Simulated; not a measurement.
# V_N in AlN (F-43m), charge +3

Aim: the structure, spin and electronic states of V_N in AlN (F-43m) with charge +3. The model is a cell of 64 host atoms with 1 N taken out.

Program: an electronic-structure code. Level of theory: plane-wave PAW DFT, r2SCAN; relaxation and single points of a defect supercell at fixed charge in a uniform background. Results are calculated unless marked as measured.

## Step 1: The starting structure

The cell holds 63 atoms: 32 Al and 31 N. Cell: a = 8.739 Å, b = 8.739 Å, c = 8.739 Å, α = 90.0°, β = 90.0°, γ = 90.0°. It derives from AlN (space group F-43m). Nearest the centre at fractional (0.375, 0.375, 0.375): Al11 at 1.89 Å, Al18 at 1.89 Å, Al56 at 1.89 Å, Al33 at 1.89 Å, N30 at 3.09 Å, N22 at 3.09 Å, N5 at 3.09 Å, N6 at 3.09 Å. The cell carries charge +3.

As a file:

```xyz
63
Lattice="8.7389 0.0000 0.0000 0.0000 0.0000 -8.7389 0.0000 8.7389 0.0000" Properties=species:S:1:pos:R:3 pbc="T T T"
Al    0.0000    0.0000    0.0000
Al    0.0000    2.1847   -2.1847
Al    2.1847    2.1847    0.0000
Al    2.1847    0.0000   -2.1847
N     1.0924    3.2771   -1.0924
N     1.0924    1.0924   -3.2771
N     3.2771    1.0924   -1.0924
Al    0.0000    4.3695    0.0000
Al    0.0000    6.5542   -2.1847
Al    2.1847    6.5542    0.0000
Al    2.1847    4.3695   -2.1847
N     1.0924    7.6466   -1.0924
N     1.0924    5.4618   -3.2771
N     3.2771    5.4618   -1.0924
N     3.2771    7.6466   -3.2771
Al    0.0000    0.0000   -4.3695
Al    0.0000    2.1847   -6.5542
Al    2.1847    2.1847   -4.3695
Al    2.1847    0.0000   -6.5542
N     1.0924    3.2771   -5.4618
N     1.0924    1.0924   -7.6466
N     3.2771    1.0924   -5.4618
N     3.2771    3.2771   -7.6466
Al    0.0000    4.3695   -4.3695
Al    0.0000    6.5542   -6.5542
Al    2.1847    6.5542   -4.3695
Al    2.1847    4.3695   -6.5542
N     1.0924    7.6466   -5.4618
N     1.0924    5.4618   -7.6466
N     3.2771    5.4618   -5.4618
N     3.2771    7.6466   -7.6466
Al    4.3695    0.0000    0.0000
Al    4.3695    2.1847   -2.1847
Al    6.5542    2.1847    0.0000
Al    6.5542    0.0000   -2.1847
N     5.4618    3.2771   -1.0924
N     5.4618    1.0924   -3.2771
N     7.6466    1.0924   -1.0924
N     7.6466    3.2771   -3.2771
Al    4.3695    4.3695    0.0000
Al    4.3695    6.5542   -2.1847
Al    6.5542    6.5542    0.0000
Al    6.5542    4.3695   -2.1847
N     5.4618    7.6466   -1.0924
N     5.4618    5.4618   -3.2771
N     7.6466    5.4618   -1.0924
N     7.6466    7.6466   -3.2771
Al    4.3695    0.0000   -4.3695
Al    4.3695    2.1847   -6.5542
Al    6.5542    2.1847   -4.3695
Al    6.5542    0.0000   -6.5542
N     5.4618    3.2771   -5.4618
N     5.4618    1.0924   -7.6466
N     7.6466    1.0924   -5.4618
N     7.6466    3.2771   -7.6466
Al    4.3695    4.3695   -4.3695
Al    4.3695    6.5542   -6.5542
Al    6.5542    6.5542   -4.3695
Al    6.5542    4.3695   -6.5542
N     5.4618    7.6466   -5.4618
N     5.4618    5.4618   -7.6466
N     7.6466    5.4618   -5.4618
N     7.6466    7.6466   -7.6466
```

Known beforehand: the electronic dielectric constant, 4.64, and the static one, 8.51, computed on the host (DFPT, PBEsol, on the r2SCAN cell), and a cell off the functional's own equilibrium shifts the ionic part.

The cell's shortest repeat is 8.7 Å.

The run is spin-polarised, with the moment locked to 2 μB.

## Step 2: Relaxation, r2SCAN

Random displacements of about 0.05 Å break the site symmetry at the start, so that the relaxation can reach a distorted minimum if there is one. Forces are taken at one point at (¼, ¼, ¼). The cell holds 3 electrons fewer than the neutral one, with a uniform background that keeps it neutral on the whole. The moment is locked at 2 μB to get this spin state; other moments, where tried, are runs of their own.

Input file qp3_M2.relax/input.yaml:

```yaml
crystal:
  lattice:
    - [8.73891982, 0.0, 0.0]
    - [0.0, 0.0, -8.73891982]
    - [0.0, 8.73891982, 0.0]
  atoms:
    - { symbol: Al, position: [0.0, 0.0, 0.0] }
    - { symbol: Al, position: [0.0, 0.25, 0.25] }
    - { symbol: Al, position: [0.25, 0.0, 0.25] }
    - { symbol: Al, position: [0.25, 0.25, 0.0] }
    - { symbol: "N", position: [0.125, 0.125, 0.375] }
    - { symbol: "N", position: [0.125, 0.375, 0.125] }
    - { symbol: "N", position: [0.375, 0.125, 0.125] }
    - { symbol: Al, position: [0.0, 0.0, 0.5] }
    - { symbol: Al, position: [0.0, 0.25, 0.75] }
    - { symbol: Al, position: [0.25, 0.0, 0.75] }
    - { symbol: Al, position: [0.25, 0.25, 0.5] }
    - { symbol: "N", position: [0.125, 0.125, 0.875] }
    - { symbol: "N", position: [0.125, 0.375, 0.625] }
    - { symbol: "N", position: [0.375, 0.125, 0.625] }
    - { symbol: "N", position: [0.375, 0.375, 0.875] }
    - { symbol: Al, position: [0.0, 0.5, 0.0] }
    - { symbol: Al, position: [0.0, 0.75, 0.25] }
    - { symbol: Al, position: [0.25, 0.5, 0.25] }
    - { symbol: Al, position: [0.25, 0.75, 0.0] }
    - { symbol: "N", position: [0.125, 0.625, 0.375] }
    - { symbol: "N", position: [0.125, 0.875, 0.125] }
    - { symbol: "N", position: [0.375, 0.625, 0.125] }
    - { symbol: "N", position: [0.375, 0.875, 0.375] }
    - { symbol: Al, position: [0.0, 0.5, 0.5] }
    - { symbol: Al, position: [0.0, 0.75, 0.75] }
    - { symbol: Al, position: [0.25, 0.5, 0.75] }
    - { symbol: Al, position: [0.25, 0.75, 0.5] }
    - { symbol: "N", position: [0.125, 0.625, 0.875] }
    - { symbol: "N", position: [0.125, 0.875, 0.625] }
    - { symbol: "N", position: [0.375, 0.625, 0.625] }
    - { symbol: "N", position: [0.375, 0.875, 0.875] }
    - { symbol: Al, position: [0.5, 0.0, 0.0] }
    - { symbol: Al, position: [0.5, 0.25, 0.25] }
    - { symbol: Al, position: [0.75, 0.0, 0.25] }
    - { symbol: Al, position: [0.75, 0.25, 0.0] }
    - { symbol: "N", position: [0.625, 0.125, 0.375] }
    - { symbol: "N", position: [0.625, 0.375, 0.125] }
    - { symbol: "N", position: [0.875, 0.125, 0.125] }
    - { symbol: "N", position: [0.875, 0.375, 0.375] }
    - { symbol: Al, position: [0.5, 0.0, 0.5] }
    - { symbol: Al, position: [0.5, 0.25, 0.75] }
    - { symbol: Al, position: [0.75, 0.0, 0.75] }
    - { symbol: Al, position: [0.75, 0.25, 0.5] }
    - { symbol: "N", position: [0.625, 0.125, 0.875] }
    - { symbol: "N", position: [0.625, 0.375, 0.625] }
    - { symbol: "N", position: [0.875, 0.125, 0.625] }
    - { symbol: "N", position: [0.875, 0.375, 0.875] }
    - { symbol: Al, position: [0.5, 0.5, 0.0] }
    - { symbol: Al, position: [0.5, 0.75, 0.25] }
    - { symbol: Al, position: [0.75, 0.5, 0.25] }
    - { symbol: Al, position: [0.75, 0.75, 0.0] }
    - { symbol: "N", position: [0.625, 0.625, 0.375] }
    - { symbol: "N", position: [0.625, 0.875, 0.125] }
    - { symbol: "N", position: [0.875, 0.625, 0.125] }
    - { symbol: "N", position: [0.875, 0.875, 0.375] }
    - { symbol: Al, position: [0.5, 0.5, 0.5] }
    - { symbol: Al, position: [0.5, 0.75, 0.75] }
    - { symbol: Al, position: [0.75, 0.5, 0.75] }
    - { symbol: Al, position: [0.75, 0.75, 0.5] }
    - { symbol: "N", position: [0.625, 0.625, 0.875] }
    - { symbol: "N", position: [0.625, 0.875, 0.625] }
    - { symbol: "N", position: [0.875, 0.625, 0.625] }
    - { symbol: "N", position: [0.875, 0.875, 0.875] }
  host:
    repeats: [2, 2, 2]
    atoms:
      - { symbol: Al, position: [0.0, 0.0, 0.0] }
      - { symbol: Al, position: [0.0, 0.5, 0.5] }
      # ... 6 more atoms of the perfect host
total_charge: 3
basis:
  ecutwfc: 500
  xc_grid: 2
hamiltonian:
  xc: r2scan
  pseudopotentials: { kind: paw, paw: { folder: soft_1 } }
kpoints:
  mp_grid: { grid: [1, 1, 1], shift: [0.25, 0.25, 0.25] }
magnetization:
  spin_polarized: true
  initial_magnetization: 2
  spin_locking: { lock_magnetization: hard }
scf:
  occupations: { method: fixed }
  max_iter: 80
output:
  forces: true
  charged_corrections:
    epsilon: 4.64
    static_epsilon: 8.51
    defect_position: [0.375, 0.375, 0.375]
relax:
  f_tol: 0.02
  max_steps: 80
  random_displacement: { amplitude: 0.05, seed: 5787 }
checkpoint:
  write: "../qp3_M2.relax.run"
  compress: false
  write_wavefunctions: true
  write_every: 100000
```

On the command line:

```
> dft run input.yaml --threads 4 --pin off --max-ram 7536MiB --backend cpu --events-out ev --progress --plain --runs-dir out
```

Numbers of over 12 decimals in the logs are rounded to 6 here.

Log:

```text
[... repeated set-up lines and file paths are left out, and long positions are rounded to six places ...]
Warning: This run holds its total moment fixed (magnetization.spin_locking.lock_magnetization: hard) and mixes its density by anderson or broyden (scf.mixing.algorithm, typed or taken by auto). [...]
Engine: dft, aarch64-unknown-linux-gnu
Pseudopotentials: kind: paw
Pseudopotential: Al, paw, valence charge 3, recommended cutoff 500 eV (meta_gga), soft_1/Al.paw
Pseudopotential: N, paw, valence charge 5, recommended cutoff 500 eV (meta_gga), soft_1/N.paw
Functional definition: r2SCAN
  parameter k0 = 0.174
  parameter k1 = 0.065
  parameter a1 = 4.9479
  exchange = r2scan_x(k0 = k0, k1 = k1, a1 = a1)
  correlation = r2scan_c
Crystal: 63 atoms, lattice volume = 667.380 Å³
Basis set: ecut = 500 eV, 16879 PW (Γ), exchange–correlation on 128×128×128 points (8 copies of the dense FFT grid, shifted against one another)
Bands: 188, of which v1, the nominal top of the filled ones, is band 124 counted from 1 (123 counted from 0)
Symmetry: 1 space group operations
k-points: 1
Non-local potential: Al, projectors of the file, l = 0: 2, l = 1: 2, l = 2: 1
Non-local potential: N, projectors of the file, l = 0: 2, l = 1: 2, l = 2: 1
PAW form: soft (Blöchl's): semilocal exchange-correlation on the pseudo side does not see the compensation charge
PAW frozen core: Al, regenerated for the run's functional (the file was generated under x = pbe(κ = 0.804, μ = 0.219515), c = pbe(β = 0.066725))
PAW frozen core: N, regenerated for the run's functional (the file was generated under x = pbe(κ = 0.804, μ = 0.219515), c = pbe(β = 0.066725))
PAW one-centre angular grid: Al, 302 points (default); XC on 160 Gauss nodes
PAW one-centre angular grid: N, 302 points (default); XC on 160 Gauss nodes
Initial density: superposition of atomic densities (chi_scale 0.1, normalization cell, long waves kept (reshape's long-wave potential 0.18 eV rms))
Starting moments: Σ|m| = 2 μB on 63 of 63 sites
Initial wavefunctions: pseudopotential atomic-orbital guess
Functional: x = r2scan, c = r2scan; τ floored in thin density (d = 2e-4 eV/Å³)
SCF iter   1: F=—  HF=-29382.643617 eV  |F-HF|=—  |Δ(HF+E_count)|=         —  Δρ=7.26e-2 (↑7.26e-2 ↓7.20e-2)  dr2=1.78e2  dr2_τ=4.53e0  dr2_m=9.05e-2  M=2.000 μB ∫|m|=2.002 μB  β_m=1.20  ethr=3.10e-3  ⟨swp⟩=5.0  Hψ=1194  notcnv=0  defer=112
preconditioner: auto → Resta (q_TF=auto, 2.313 Å⁻¹)  ε∞=3.2  [insulator: Δε(μ)=0.035 eV  Ē_g=15.167 eV  n_scr=146 (ndim 8)  ℏωp=22.6 eV  f_vac=0.000  ε∞_Penn≈3.2]
spin=Collinear: Resta preconditioning applied to the charge; magnetization (m = ρ↑ − ρ↓) channel mixes plain (no charge-response kernel on spin).
SCF iter   2: F=—  HF=-29346.083431 eV  |F-HF|=—  |Δ(HF+E_count)|=    3.66e1  Δρ=3.61e-2 (↑3.61e-2 ↓3.56e-2)  dr2=4.53e1  dr2_τ=4.02e-1  dr2_m=6.95e-3  M=2.000 μB ∫|m|=2.173 μB  β_m=1.20  ethr=3.10e-3  ⟨swp⟩=3.0  Hψ=653  notcnv=0  defer=123  κ⁻¹=1.0e0(r=1)
SCF iter   3: F=—  HF=-29340.094088 eV  |F-HF|=—  |Δ(HF+E_count)|=    5.99e0  Δρ=1.78e-2 (↑1.77e-2 ↓1.78e-2)  dr2=5.19e0  dr2_τ=5.56e-2  dr2_m=9.06e-3  M=2.000 μB ∫|m|=2.216 μB  β_m=1.20  ethr=3.10e-3  ⟨swp⟩=3.0  Hψ=590  notcnv=0  defer=123  κ⁻¹=5.7e-2(r=2)
SCF iter   4: F=—  HF=-29340.583864 eV  |F-HF|=—  |Δ(HF+E_count)|=   4.90e-1  Δρ=1.21e-2 (↑1.20e-2 ↓1.21e-2)  dr2=1.99e0  dr2_τ=2.80e-2  dr2_m=1.64e-3  M=2.000 μB ∫|m|=2.240 μB  β_m=1.20  ethr=2.09e-3  ⟨swp⟩=2.0  Hψ=397  notcnv=0  defer=122  κ⁻¹=5.8e-3(r=3)
SCF iter   5: F=—  HF=-29340.774106 eV  |F-HF|=—  |Δ(HF+E_count)|=   1.90e-1  Δρ=3.95e-3 (↑1.93e-3 ↓3.95e-3)  dr2=2.11e-1  dr2_τ=3.03e-3  dr2_m=1.85e-2  M=2.000 μB ∫|m|=2.299 μB  β_m=1.20  ethr=8.03e-4  ⟨swp⟩=2.5  Hψ=456  notcnv=0  defer=123  κ⁻¹=5.2e-4(r=4)
SCF iter   6: F=—  HF=-29340.777335 eV  |F-HF|=—  |Δ(HF+E_count)|=   3.23e-3  Δρ=2.04e-3 (↑1.56e-3 ↓2.04e-3)  dr2=8.01e-2  dr2_τ=8.62e-4  dr2_m=1.52e-3  M=2.000 μB ∫|m|=2.270 μB  β_m=1.20  ethr=8.52e-5  ⟨swp⟩=2.0  Hψ=363  notcnv=0  defer=124  κ⁻¹=5.2e-4(r=5)
SCF iter   7: F=—  HF=-29340.789237 eV  |F-HF|=—  |Δ(HF+E_count)|=   1.19e-2  Δρ=1.26e-3 (↑8.15e-4 ↓1.26e-3)  dr2=1.96e-2  dr2_τ=4.19e-4  dr2_m=2.38e-3  M=2.000 μB ∫|m|=2.261 μB  β_m=1.20  ethr=3.23e-5  ⟨swp⟩=2.5  Hψ=468  notcnv=0  defer=124  κ⁻¹=5.3e-5(r=6)
SCF iter   8: F=—  HF=-29340.791587 eV  |F-HF|=—  |Δ(HF+E_count)|=   2.35e-3  Δρ=5.84e-4 (↑5.48e-4 ↓5.84e-4)  dr2=5.80e-3  dr2_τ=7.66e-5  dr2_m=1.15e-4  M=2.000 μB ∫|m|=2.257 μB  β_m=1.20  ethr=7.91e-6  ⟨swp⟩=2.0  Hψ=473  notcnv=0  defer=124  κ⁻¹=2.6e-5(r=7)
SCF iter   9: F=—  HF=-29340.793274 eV  |F-HF|=—  |Δ(HF+E_count)|=   1.69e-3  Δρ=3.87e-4 (↑3.25e-4 ↓3.87e-4)  dr2=2.41e-3  dr2_τ=3.70e-5  dr2_m=1.02e-4  M=2.000 μB ∫|m|=2.255 μB  β_m=1.20  ethr=2.34e-6  ⟨swp⟩=2.0  Hψ=566  notcnv=0  defer=124  κ⁻¹=1.1e-5(r=8)
SCF iter  10: F=—  HF=-29340.793945 eV  |F-HF|=—  |Δ(HF+E_count)|=   6.71e-4  Δρ=1.95e-4 (↑1.25e-4 ↓1.95e-4)  dr2=5.33e-4  dr2_τ=9.04e-6  dr2_m=5.33e-5  M=2.000 μB ∫|m|=2.252 μB  β_m=1.20  ethr=9.73e-7  ⟨swp⟩=2.0  Hψ=467  notcnv=0  defer=124  κ⁻¹=6.1e-6(r=8)
[...]
relax step   9: F+E_penalty+E_count = -29343.62307726 eV  Δ(F+E_penalty+E_count) = -1.036e-5 eV  max|allowed force component| = 1.280e-3 eV/Å  Δτ_max = 0.0006 Å  (6 SCF iters, accepted)
NSCF: frozen V_eff on 1 k-points
the band table was solved once a step of the walk had ended and its energy, with any forces and stress, was formed, with the checks that follow a solve (2217 applications of the Hamiltonian). They found nothing against the state; [...]
iter 1 solved again at ethr=6.14e-12 eV; its pass at ethr=3.10e-3 eV (dr2=1.52e-8 eV) is discarded
SCF iter   1: F=—  HF=-29343.623077 eV  |F-HF|=—  |Δ(HF+E_count)|=         —  Δρ=8.75e-7 (↑8.75e-7 ↓8.65e-7)  dr2=1.51e-8  dr2_τ=1.33e-10  dr2_m=9.11e-11  M=2.000 μB ∫|m|=2.211 μB  β_m=1.20  ethr=6.14e-12  ⟨swp⟩=1.0  Hψ=1050  notcnv=0
SCF iter   2: F=-29343.623077 eV  HF=-29343.623077 eV  |F-HF|=1.90e-9  |Δ(HF+E_count)|=   1.95e-9  Δρ=6.42e-7 (↑6.42e-7 ↓6.42e-7)  dr2=8.34e-9  dr2_τ=5.84e-11  dr2_m=3.36e-11  M=2.000 μB ∫|m|=2.211 μB  ethr=6.09e-12  ⟨swp⟩=2.0  Hψ=632  notcnv=0
SCF 10 converged in 2 iterations: F = -29343.623077 eV  dr2 = 8.34e-9
NSCF: frozen V_eff on 1 k-points
the band table was solved once a step of the walk had ended and its energy, with any forces and stress, was formed, with the checks that follow a solve (1513 applications of the Hamiltonian). They found nothing against the state; [...]
SCF converged after 2 iterations
Stability not checked: this state was not tested for a lower state beside it, because the mixer in use, unlike msr1, does not test its closes by its own steps (another_mixer; see scf.mixing.algorithm and scf.lower_state_search)
Magnetization: 2.0000 μB (125.0000 up, 123.0000 down)
Absolute magnetization: 2.2176 μB (∫|ρ↑−ρ↓|, with the PAW one-centre terms)
Spin contamination: 0.0050 ħ² per cell (⟨S²⟩ above its minimum at these occupations)
Per-site moments (μB) at R_I (Å): [(0.00014811, 0.778443), (8.759402777014323e-5, 0.776375), (8.4983398237418e-5, 0.776383), [... 60 left out ...]
Free energy (F): -29343.623077 eV
Harris-Foulkes:  -29343.623077 eV  (|F-HF|=1.90e-9)
Internal energy: -29343.623077 eV  (E = F + TS)
E sigma→0 (E₀):  -29343.623077 eV
Fermi energy:    6.840060 (↑ 7.181620, ↓ 6.435496) eV
--- Per-component energies (eV) ---
  E_band       = 313.791718
  E_kinetic    = 4865.252221
  E_local      = -6849.945660  (includes V_loc(G=0)·N_el)
  E_nonlocal   = 1358.758423
  E_hartree    = 2574.018553
  E_xc         = -2987.805990
  E_vxc        = -3640.403224  (∫ρ·V_xc dr)
  E_paw        = -19225.994741  (= ΣΔE_a)
  E_vpaw       = -762.160915  (= ΣTr[D̂ρ^β])
  E_aug_tail   = -0.000257  (compensation charges beyond the density's cutoff)
  E_vtau       = 194.253564  (kinetic-family band-sum trace: ∫τ·v_τ [+ j·A + Jᵃ·Aᵃ] dr)
  E_ewald      = -9075.065658
  E_core_change = -2.839968  (= ΣΔE_core)
  E_smearing   = -0.000000  (= −TS)
  E_closure    = 0.000000  (closes the sum)
  E_deformation_potential = 51.101149  (in the stress; not in F)
  Σ components = -29343.623077   (vs F -29343.623077, Δ=0.00e0)
--- Forces (eV/Å), atoms counted from 1 ---
  atom   1  Al     0.00030822    -0.00065246    -0.00091265
  atom   2  Al     0.00030176    -0.00113191    -0.00025897
  [... 2 atoms left out ...]
  atom   5  N      0.00008608    -0.00002322    -0.00033286
  atom   6  N     -0.00058935     0.00017273    -0.00045841
  [... 4 atoms left out ...]
  atom  11  Al     0.00022665    -0.00045036     0.00003408
  [... 1 atom left out ...]
  atom  13  N      0.00003888     0.00023855    -0.00056636
  atom  14  N      0.00011725    -0.00007083    -0.00043761
  [... 3 atoms left out ...]
  atom  18  Al    -0.00008669     0.00012980     0.00108043
  [... 3 atoms left out ...]
  atom  22  N      0.00028620    -0.00057781    -0.00102700
  [... 7 atoms left out ...]
  atom  30  N     -0.00062617     0.00032130    -0.00004233
  [... 2 atoms left out ...]
  atom  33  Al    -0.00124087     0.00062880     0.00020204
  [... 22 atoms left out ...]
  atom  56  Al     0.00020976     0.00042885     0.00007358
  [... 7 atoms left out ...]
  max |Σ_I F_I| component: 1.37e-2 eV/Å
--- Charged-cell corrections in eV (Makov–Payne, q = +3.000 e, ε = 8.510) ---
  F (periodic)     = -29343.623077  (uncorrected; the corrections below are reported, never added to it)
  E_corr1          = +2.472190  (monopole, q²α_M/2εL)
  F Makov-Payne    = -29341.150887  (F + E_corr1; no measured alignment; for a localised charge, not one spread in a band: unchecked)
  no potential alignment in this run, which stands beside a crystal: run the host's input off dft write-host-input, and read the two finished runs by dft place-levels (neither reads a slab, a wire or a sheet, whose cell leaves a vacuum)
--- Band table (eV) ---
  k-point 0 ↑: bands = ["-8.9497", "-8.4421", "-8.4410", "-8.3489", [... 180 left out ...] "18.1574", "18.1608", "18.1787", "18.5188"]
  k-point 0 ↓: bands = ["-8.8925", "-8.3850", "-8.3848", "-8.2797", [... 180 left out ...] "18.2068", "18.2098", "18.2417", "18.5541"]
--- Relaxed structure (9 steps of the walk, 9 accepted, 0 SCFs on fresh bases) ---
  F+E_penalty+E_count = -29343.62307726 eV   max|allowed force component| = 1.280e-3 eV/Å
  atoms:
    - { symbol: Al, position: [-0.000106, -0.000890, 0.000605] }
    - { symbol: Al, position: [-0.001383, 0.249111, 0.250934] }
    [... 2 atoms left out ...]
    - { symbol: N, position: [0.125292, 0.124517, 0.374752] }
    - { symbol: N, position: [0.125376, 0.373673, 0.125501] }
    [... 4 atoms left out ...]
    - { symbol: Al, position: [0.235830, 0.235055, 0.515572] }
    [... 1 atom left out ...]
    - { symbol: N, position: [0.125164, 0.375269, 0.625681] }
    - { symbol: N, position: [0.376046, 0.124388, 0.625683] }
    [... 3 atoms left out ...]
    - { symbol: Al, position: [0.236408, 0.513837, 0.236261] }
    [... 3 atoms left out ...]
    - { symbol: N, position: [0.376231, 0.624500, 0.125384] }
    [... 7 atoms left out ...]
    - { symbol: N, position: [0.374656, 0.624551, 0.625383] }
    [... 2 atoms left out ...]
    - { symbol: Al, position: [0.514622, 0.235629, 0.236254] }
    [... 22 atoms left out ...]
    - { symbol: Al, position: [0.514594, 0.513816, 0.514971] }
    [... 7 atoms left out ...]
```

Run time: 2.8 min. Hardware: 4 threads of Arm Neoverse V2, shared host; peak memory 2.1 GiB; 11 min of CPU time.

Step by step:

| step | energy less that of the first step (eV) | largest force component (eV/Å) |
| --- | --- | --- |
| 1 | 0.0000 | 2.9141 |
| 2 | -2.1527 | 1.3405 |
| 3 | -2.8038 | 0.2493 |
| 4 | -2.8203 | 0.1354 |
| 5 | -2.8272 | 0.0979 |
| 6 | -2.8289 | 0.0137 |
| 7 | -2.8289 | 0.0137 |
| 8 | -2.8289 | 0.0038 |
| 9 | -2.8289 | 0.0013 |

The atoms that moved most (Å, from the sites as typed, ahead of the random displacement, the mean shift of all atoms taken out):

| atom | dx | dy | dz | length |
| --- | --- | --- | --- | --- |
| Al11 | -0.126 | 0.131 | 0.126 | 0.221 |
| Al56 | 0.126 | 0.126 | -0.126 | 0.217 |
| Al33 | 0.126 | -0.125 | 0.121 | 0.215 |
| Al18 | -0.121 | -0.125 | -0.126 | 0.215 |
| Al8 | -0.018 | 0.012 | 0.018 | 0.028 |
| Al10 | -0.007 | 0.018 | 0.016 | 0.025 |
| Al9 | -0.016 | 0.018 | 0.007 | 0.025 |
| Al58 | 0.015 | 0.017 | -0.008 | 0.024 |

The largest force component ends at 0.0013 eV/Å, within the tolerance of 0.02 eV/Å. The energy fell by 2.83 eV, counted from the randomly displaced start.

Neighbours of the ideal centre at the end:

| atom | distance (Å) |
| --- | --- |
| Al18 | 2.100 |
| Al33 | 2.108 |
| Al56 | 2.111 |
| Al11 | 2.118 |
| N20 | 3.083 |
| N22 | 3.084 |
| N6 | 3.084 |
| N52 | 3.089 |
| N37 | 3.089 |
| N7 | 3.089 |
| N30 | 3.089 |
| N5 | 3.091 |
| N13 | 3.093 |
| N36 | 3.093 |
| N45 | 3.094 |
| N14 | 3.098 |

(Part 1 of 2 ends here.)

[Logs are printed without paths, hosts, clocks, repeated set-up lines and the standing remarks that a program may print on its own settings, such as how far it seeks lower states.]

[Hosts, paths, dates, database ids (printed as entryN), source tags and the programs' standing remarks are cut or masked in the printed files.]

[A defect's name tells the site on which it was built; relaxed atoms can leave that site.]

[For some hosts the program warned that the k-mesh of the response run may be too coarse for force constants and the static dielectric constant; such warnings are not shown here.]
